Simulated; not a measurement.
# Ir (Fm-3m): ballistic conductance, part 2 of 3

Wanted: the ballistic conductance of Ir (Fm-3m) along low-index directions, as a figure of merit for narrow wires.

unnamed code; plane-wave DFT, LDA, PAW files; ballistic transport by layer matching (Landauer), zero bias.

So far, lead conductance per cell (G₀): step 3 (current along the normal of (100)) 1.96.

### Step 5. Current along the normal of (111)

The cell is set up so that its first two vectors span the (111) plane. A perfect crystal passes every channel, so the count of right-moving states at the Fermi level is the result.

System of this step: Ir. Symmetry: Fm-3m, No. 225, cubic system. The conventional cell has a = 3.831 Å, b = 3.831 Å, c = 3.831 Å, α = 90.00°, β = 90.00°, γ = 90.00°. Nearest to Ir lie 12 Ir at 2.71 Å. built on the (1 1 1) plane.

input.yaml reads:

```yaml
crystal:
  lattice:
    - [2.7090675001, 0.0, 0.0]
    - [-1.35453375, 2.3461212756, 0.0]
    - [0.0, 0.0, 6.635833054]
  atoms:
    - { symbol: Ir, position: [0.0, 0.0, 0.0] }
    - { symbol: Ir, position: [0.3333333333, 0.6666666667, 0.3333333333] }
    - { symbol: Ir, position: [0.6666666667, 0.3333333333, 0.6666666667] }
hamiltonian:
  xc: lda
scf:
  occupations: { method: fermi_dirac, width: 0.1 }
kpoints:
  mp_grid: { grid: [17, 17, 6] }
output:
  transmission:
    leads: [[0, 0]]
    kmesh: [36, 36]
    e_range: [-0.27, 0.27]
    de: 0.036
```

Command:

```console
> dft run input.yaml --threads 2 --pin off --max-ram 4096MiB --backend cpu --events-out ev --progress --plain --runs-dir out
```

Numbers of over 12 decimals in the logs are rounded to 6 here.

The log of the run:

```text
[...]
Crystal: 3 atoms, lattice volume = 42.176 Å³
Basis set: ecut = 420 eV, 845 PW (Γ)
Bands: 31, of which v1, the nominal top of the filled ones, is band 26 counted from 1 (25 counted from 0)
Symmetry: 36 space group operations
[...]
k-points: 180 of 1734
[...]
SCF iter   1: F=—  HF=-34990.211182 eV  |F-HF|=—  |Δ(HF+E_count)|=         —  Δρ=6.01e-3  dr2=2.54e-3  ethr=1.77e-3  ⟨swp⟩=5.1  Hψ=18923  notcnv=0
[...]
SCF iter   6: F=-34990.213609 eV  HF=-34990.213609 eV  |F-HF|=3.00e-9  |Δ(HF+E_count)|=   2.54e-8  Δρ=6.73e-6  dr2=1.01e-8  ethr=1.96e-10  ⟨swp⟩=2.0  Hψ=10037  notcnv=0
SCF 1 converged in 6 iterations: F = -34990.213609 eV  dr2 = 1.01e-8
[...]
transmission: 156 of 1524 steps passed
transmission: 312 of 1524 steps passed
[...]
transmission: 1524 of 1524 steps passed
SCF converged after 6 iterations
Free energy (F): -34990.213609 eV
[...]
Internal energy: -34990.127989 eV  (E = F + TS)
E sigma→0 (E₀):  -34990.170799 eV
Entropy (-TS):   -0.085619 eV (-28.540 meV/atom)
Fermi energy:    25.632952 eV
[...]
--- Band table (eV; the first three rows and the last of 180) ---
  k-point 0: bands = [... 22 lower, 22.1263, 22.1263, 24.4715, 24.4715, 25.4382, 25.4382, 25.4382, 25.4382, ... 1 higher]
  k-point 1: bands = [... 22 lower, 22.1206, 23.2521, 24.4309, 24.4309, 24.8735, 24.8735, 26.0065, 26.0065, ... 1 higher]
  k-point 2: bands = [... 22 lower, 22.1998, 24.3418, 24.3418, 24.3830, 24.4629, 24.4629, 26.4306, 26.4306, ... 1 higher]
  k-point 179: bands = [... 22 lower, 23.9078, 23.9078, 26.2248, 26.3849, 26.3849, 31.7904, 31.9210, 31.9210, ... 1 higher]
--- Transmission ---
  basis      : 55 plane waves across, 12 finite elements along
  points     : 127, standing for a mesh of 36 x 36
[...]
crystal 0  : Ir3, at the sites [0, 0], period 6.6358 Å: whole cells are its period
[...]
filled         : 17.5 meV under the level at which it is neutral
    channels       : 1.631173e0 a spin
[...]
slowest decay  : 0.0437 /Å at (0.3333, 0.3333)
```

Elapsed: 67 s, on 2 threads of Intel Xeon 6975P-C (Granite Rapids), shared host; peak memory 0.46 GiB.

Numbers from this step:

- free energy: -34990.2136 eV
- energy at zero smearing: -34990.1708 eV
- Fermi energy: 25.63 eV
- cell area: 6.356 Å²
- ballistic conductance of the lead: 1.95e15 S/m²
- estimated errors of the lead's conductance: 0, 3.5, 0.2 % (band edges, k-mesh, distance from neutral)
- lead conductance per cell: 1.603 G₀

Per spin. Open channels, zone mean, lead against energy, zero at the Fermi level:

```
energy (eV)  open channels, zone mean, lead
     -0.270                            1.51
     -0.234                            1.52
     -0.198                            1.54
     -0.162                            1.56
     -0.126                            1.57
     -0.090                            1.57
     -0.054                            1.58
     -0.018                            1.60
      0.018                            1.63
      0.054                            1.60
      0.090                            1.61
      0.126                            1.59
      0.162                            1.59
      0.198                            1.63
      0.234                            1.72
      0.270                            1.70
```

Open channels over k1 and k2. At -0.0180 eV from the Fermi level (the log's summary may quote the solved energy on the other side of it).

Ten even steps from '_' (0.39) to '@' (3.00), each cell a mean:
```
********::**--::::::::::::::**--==********::::==::::::::::::::::==::::==
--++++++::****++::::::::::::****++--++++++::::::__::..::::::::::..__::::
==========%%####**==**********####****========**::::__::==::::==__::::==
::::==**@@********--========----********%%##**::::::::::::::__::::::::::
::::::--****++********************************::::::::::::::::==::::::::
::::::::::%%::****************************====**::::::::::::::::__::::::
::::::::::@@::******************************++==##==::::::::::::....::::
==::::::::@@::**********************************==++##::::::::====..::==
::==****##**::**************************************====**##****::::::::
++++--++@@**++****************************************++****%%**::++++++
******==--%%**************************************************%%::******
********::**##**************************************************##--==**
--------::**##%%**--++**************************************--**@@**++--
====::::==**========**==************************************::%%========
::::::__::::::::::::::##++==********************************::@@::::::::
::::::::__::::::::::::::==##--++****************************::@@::::::::
::::::::::==::::::::::::::::**==****************************==**==::::::
::::::::::::..::::::::::::::**%%##********++++++++++++++********@@++--::
==::::::::==..::==::::::::==++++##++%%****++==########==******%%##++++==
::==::____::::::::::__::__==::::========%%%%**::::::::::==%%%%**::======
++--::..--::::::::::::::..--::::******++--++**::::::::::::::++**::******
****==::--==::::::::::::::**::::**********::--==::::::::::::::**::--****
```
Columns: k1 (b1) from -0.5 to 0.472; rows upwards: k2 (b2) from -0.5 to 0.472.

K parallel (0, 0); listed up to 1.5 Å⁻¹. Table of Im kz of the slowest decaying states by energy, zero at the Fermi level:

```
energy (eV)  decay 1 (Å⁻¹)  decay 2 (Å⁻¹)  decay 3 (Å⁻¹)
     -0.270          0.135          0.546          0.705
     -0.234          0.140          0.553          0.706
     -0.198          0.144          0.561          0.708
     -0.162          0.149          0.568          0.709
     -0.126          0.153          0.574          0.710
     -0.090          0.157          0.581          0.712
     -0.054          0.161          0.588          0.713
     -0.018          0.164          0.594          0.714
      0.018          0.168          0.600          0.715
      0.054          0.171          0.606          0.716
      0.090          0.174          0.612          0.718
      0.126          0.178          0.617          0.719
      0.162          0.181          0.623          0.720
      0.198          0.184          0.628          0.721
      0.234          0.187          0.633          0.722
      0.270          0.189          0.638          0.723
```

The ballistic conductance of the lead is 2.0e15 S/m², 4.7 % under the 2.1e15 S/m² of the last finished run, no more than the error estimates, leads' steps apart, of 3.7 and 3.5 % together.

### Step 6. Current along the normal of (211)

The cell is set up so that its first two vectors span the (211) plane. A perfect crystal passes every channel, so the count of right-moving states at the Fermi level is the result.

System of this step: Ir. It takes space group Fm-3m (No. 225, cubic). The conventional cell has a = 3.831 Å, b = 3.831 Å, c = 3.831 Å, α = 90.00°, β = 90.00°, γ = 90.00°. Nearest to Ir lie 12 Ir at 2.71 Å. built on the (2 1 1) plane.

input.yaml reads:

```yaml
crystal:
  lattice:
    - [6.635833054, 0.0, 0.0]
    - [0.0, 2.7090675001, 0.0]
    - [0.0, 0.0, 4.6922425513]
  atoms:
    - { symbol: Ir, position: [0.0, 0.0, 0.0] }
    - { symbol: Ir, position: [0.3333333333, 0.5, 0.1666666667] }
    - { symbol: Ir, position: [0.6666666667, 0.0, 0.3333333333] }
    - { symbol: Ir, position: [0.0, 0.5, 0.5] }
    - { symbol: Ir, position: [0.3333333333, 0.0, 0.6666666667] }
    - { symbol: Ir, position: [0.6666666667, 0.5, 0.8333333333] }
hamiltonian:
  xc: lda
scf:
  occupations: { method: fermi_dirac, width: 0.1 }
kpoints:
  mp_grid: { grid: [6, 15, 9] }
output:
  transmission:
    leads: [[0, 0]]
    kmesh: [14, 30]
    e_range: [-0.27, 0.27]
    de: 0.036
```

The log of the run:

```text
[...]
Crystal: 6 atoms, lattice volume = 84.352 Å³
Basis set: ecut = 420 eV, 1637 PW (Γ)
Bands: 62, of which v1, the nominal top of the filled ones, is band 51 counted from 1 (50 counted from 0)
Symmetry: 24 space group operations
[...]
k-points: 224 of 810
[...]
SCF iter   1: F=—  HF=-69980.426964 eV  |F-HF|=—  |Δ(HF+E_count)|=         —  Δρ=5.93e-3  dr2=4.75e-3  ethr=1.77e-3  ⟨swp⟩=5.3  Hψ=45121  notcnv=0  defer=101
[...]
SCF iter   6: F=-69980.431513 eV  HF=-69980.431513 eV  |F-HF|=6.78e-9  |Δ(HF+E_count)|=   3.91e-8  Δρ=6.66e-6  dr2=2.18e-8  ethr=9.80e-11  ⟨swp⟩=4.2  Hψ=28473  notcnv=0
SCF 1 converged in 6 iterations: F = -69980.431513 eV  dr2 = 2.18e-8
[...]
transmission: 156 of 1536 steps passed
transmission: 312 of 1536 steps passed
[...]
transmission: 1536 of 1536 steps passed
SCF converged after 6 iterations
Free energy (F): -69980.431513 eV
[...]
Internal energy: -69980.255970 eV  (E = F + TS)
E sigma→0 (E₀):  -69980.343742 eV
Entropy (-TS):   -0.175543 eV (-29.257 meV/atom)
Fermi energy:    25.655157 eV
[...]
--- Band table (eV; the first three rows and the last of 224) ---
  k-point 0: bands = [... 47 lower, 24.4726, 25.4407, 25.4407, 25.4418, 25.4418, 26.5767, 26.6725, 26.6725, ... 7 higher]
  k-point 1: bands = [... 47 lower, 24.4734, 25.0688, 25.3368, 25.7835, 26.0025, 26.2392, 26.3937, 26.4641, ... 7 higher]
  k-point 2: bands = [... 47 lower, 24.4933, 24.6925, 24.9358, 25.6577, 25.8410, 25.9873, 26.0695, 26.0806, ... 7 higher]
  k-point 223: bands = [... 47 lower, 25.0626, 26.5232, 26.5778, 26.5947, 26.7552, 26.7590, 26.7854, 26.8050, ... 7 higher]
--- Transmission ---
  basis      : 159 plane waves across, 12 finite elements along
  points     : 128, standing for a mesh of 14 x 30
[...]
crystal 0  : Ir6, at the sites [0, 0], period 4.6922 Å: whole cells are its period
[...]
filled         : 0.8 meV under the level at which it is neutral
    channels       : 4.709524e0 a spin
[...]
slowest decay  : 0.0747 /Å at (0.5000, 0.5000)
```

Wall time 15 min (2 threads); peak memory 0.96 GiB; 18 min of CPU time.

This step gave:

```yaml
free_energy: -69980.4315 eV
energy_at_zero_smearing: -69980.3437 eV
fermi_energy: 25.66 eV
cell_area: 17.98 Å²
ballistic_conductance_of_the_lead: 2.03e15 S/m²
estimated_errors_of_the_lead_s_conductance: 0, 3.8, 0 % (band edges, k-mesh, distance from neutral)
lead_conductance_per_cell: 4.709 G₀
```

Per spin. The open channels, zone mean, lead by energy, zero at the Fermi level:

```
energy (eV)  open channels, zone mean, lead
     -0.270                            4.51
     -0.234                            4.52
     -0.198                             4.6
     -0.162                            4.61
     -0.126                            4.67
     -0.090                            4.67
     -0.054                            4.65
     -0.018                            4.67
      0.018                            4.71
      0.054                            4.81
      0.090                            4.87
      0.126                            4.86
      0.162                             4.9
      0.198                            4.88
      0.234                            4.96
      0.270                            4.95
```

Open channels over k1 and k2. At -0.0180 eV from the Fermi level (the log's summary may quote the solved energy on the other side of it).

Values, 22 rows by 14 columns, each cell a mean:
```
2.00 1.27 3.47 4.00 4.73 5.73 6.00 6.00 6.00 5.73 4.73 4.00 3.47 1.27
2.00 2.00 2.00 3.47 4.00 4.47 4.93 4.93 4.93 4.47 4.00 3.47 2.00 2.00
3.47 3.47 4.27 5.27 5.53 6.27 7.00 7.00 7.00 6.27 5.53 5.27 4.27 3.47
2.67 2.33 3.33 4.00 4.67 4.67 5.00 5.33 5.00 4.67 4.67 4.00 3.33 2.33
4.00 3.60 4.00 4.00 4.00 4.60 4.40 4.80 4.40 4.60 4.00 4.00 4.00 3.60
4.00 4.00 4.00 4.00 4.00 4.87 4.87 4.27 4.87 4.87 4.00 4.00 4.00 4.00
4.00 4.00 4.00 4.40 4.00 4.00 5.40 6.00 5.40 4.00 4.00 4.40 4.00 4.00
4.00 4.00 4.00 4.33 5.33 5.33 6.00 6.67 6.00 5.33 5.33 4.33 4.00 4.00
4.00 4.00 4.93 5.13 6.73 6.93 6.40 5.33 6.40 6.93 6.73 5.13 4.93 4.00
4.00 4.00 5.00 6.00 6.00 7.00 7.53 6.00 7.53 7.00 6.00 6.00 5.00 4.00
4.00 4.00 5.73 6.00 6.73 7.00 7.73 7.47 7.73 7.00 6.73 6.00 5.73 4.00
4.00 4.00 5.00 6.00 6.00 7.00 7.27 6.00 7.27 7.00 6.00 6.00 5.00 4.00
4.00 4.00 5.00 5.47 6.53 7.00 6.93 5.47 6.93 7.00 6.53 5.47 5.00 4.00
4.00 4.00 4.20 4.27 6.07 6.07 6.00 6.53 6.00 6.07 6.07 4.27 4.20 4.00
4.00 4.00 4.00 4.67 4.00 4.00 5.67 6.00 5.67 4.00 4.00 4.67 4.00 4.00
4.00 4.00 4.00 4.00 4.00 4.60 5.00 4.80 5.00 4.60 4.00 4.00 4.00 4.00
4.00 3.87 4.00 4.00 4.00 4.87 4.27 4.27 4.27 4.87 4.00 4.00 4.00 3.87
3.20 2.60 3.60 4.00 4.40 4.40 5.00 5.60 5.00 4.40 4.40 4.00 3.60 2.60
3.33 3.33 4.33 5.33 5.67 6.33 7.00 7.00 7.00 6.33 5.67 5.33 4.33 3.33
2.13 2.13 2.20 3.40 4.13 4.40 4.67 4.67 4.67 4.40 4.13 3.40 2.20 2.13
2.00 1.53 2.93 4.00 4.47 5.47 6.00 6.00 6.00 5.47 4.47 4.00 2.93 1.53
0.53 1.73 4.00 4.00 4.27 6.00 6.00 6.00 6.00 6.00 4.27 4.00 4.00 1.73
```
Columns: k1 (b1) from -0.5 to 0.429; rows upwards: k2 (b2) from -0.5 to 0.467.

K parallel (0, 0); listed up to 1.5 Å⁻¹. The Im kz of the slowest decaying states by energy, zero at the Fermi level:

```
energy (eV)  decay 1 (Å⁻¹)  decay 2 (Å⁻¹)  decay 3 (Å⁻¹)  decay 4 (Å⁻¹)
     -0.270          0.447          0.459          0.640          0.704
     -0.234          0.448          0.467          0.641          0.705
     -0.198          0.450          0.474          0.643          0.707
     -0.162          0.451          0.480          0.644          0.708
     -0.126          0.452          0.487          0.646          0.710
     -0.090          0.453          0.494          0.647          0.711
     -0.054          0.455          0.500          0.648          0.713
     -0.018          0.456          0.506          0.650          0.714
      0.018          0.457          0.512          0.651          0.715
      0.054          0.458          0.518          0.652          0.717
      0.090          0.459          0.524          0.653          0.718
      0.126          0.460          0.529          0.655          0.719
      0.162          0.462          0.535          0.656          0.721
      0.198          0.463          0.540          0.657          0.722
      0.234          0.464          0.545          0.658          0.723
      0.270          0.465          0.551          0.659          0.724
```

The ballistic conductance of the lead is 2.0e15 S/m², 3.9 % over the 2.0e15 S/m² of the last finished run, no more than the error estimates, leads' steps apart, of 3.5 and 3.8 % together.

### Step 7. Sums over the Fermi surface

This step: plane-wave DFT, LDA, PAW files; ballistic transport by layer matching (Landauer), zero bias; Drude sums at 300 K from the states by energy.

This step gave:

```
neutral level                                   : -0.02272 eV from the run's Fermi level
DOS at the Fermi level                          : 0.8898 states/eV a cell
DOS at the Fermi level per atom                 : 0.8898 states/eV an atom
plasma energies                                 : 10.76, 10.76, 10.76 eV
r.m.s. Fermi speed                              : 836783 m/s
resistivity × relaxation time, principal values : 4.23e-22, 4.23e-22, 4.23e-22 Ω m s
resistivity × relaxation time                   : 4.23e-22 Ω m s
```

Conductivity over relaxation time, 300 K, Cartesian axes of the cell (S/(m s)):

```
2366800000000000000000                      0                      0
                     0 2366800000000000000000                      0
                     0                      0 2366800000000000000000
```

Table of density of states, thermal kernel of 300 K by energy, zero at the neutral level; read off at these points:

```
energy (eV)  density of states, thermal kernel of 300 K (states/eV a cell)
      -1.50                                                           1.05
      -1.40                                                          0.952
      -1.30                                                          0.884
      -1.20                                                          0.932
      -1.10                                                          0.952
      -1.00                                                          0.910
      -0.90                                                          0.881
      -0.80                                                          0.859
      -0.65                                                          0.839
      -0.55                                                          0.834
      -0.45                                                          0.833
      -0.35                                                          0.837
      -0.25                                                          0.845
      -0.15                                                          0.858
      -0.05                                                          0.878
       0.00                                                          0.890
       0.05                                                          0.904
       0.15                                                          0.939
       0.25                                                          0.987
       0.35                                                           1.05
       0.45                                                           1.16
       0.55                                                           1.36
       0.65                                                           1.50
       0.80                                                           1.53
       0.85                                                           1.53
       0.90                                                           1.50
       1.00                                                           1.26
       1.10                                                           1.05
       1.20                                                          0.862
       1.30                                                          0.720
       1.40                                                          0.642
       1.50                                                          0.499
```

(Part 2 of 3 ends here.)

[Logs are printed without paths, hosts, clocks, repeated set-up lines and the standing remarks that a program may print on its own settings, such as how far it seeks lower states.]

[Hosts, paths, dates, database ids (printed as entryN), source tags and the programs' standing remarks are cut or masked in the printed files.]
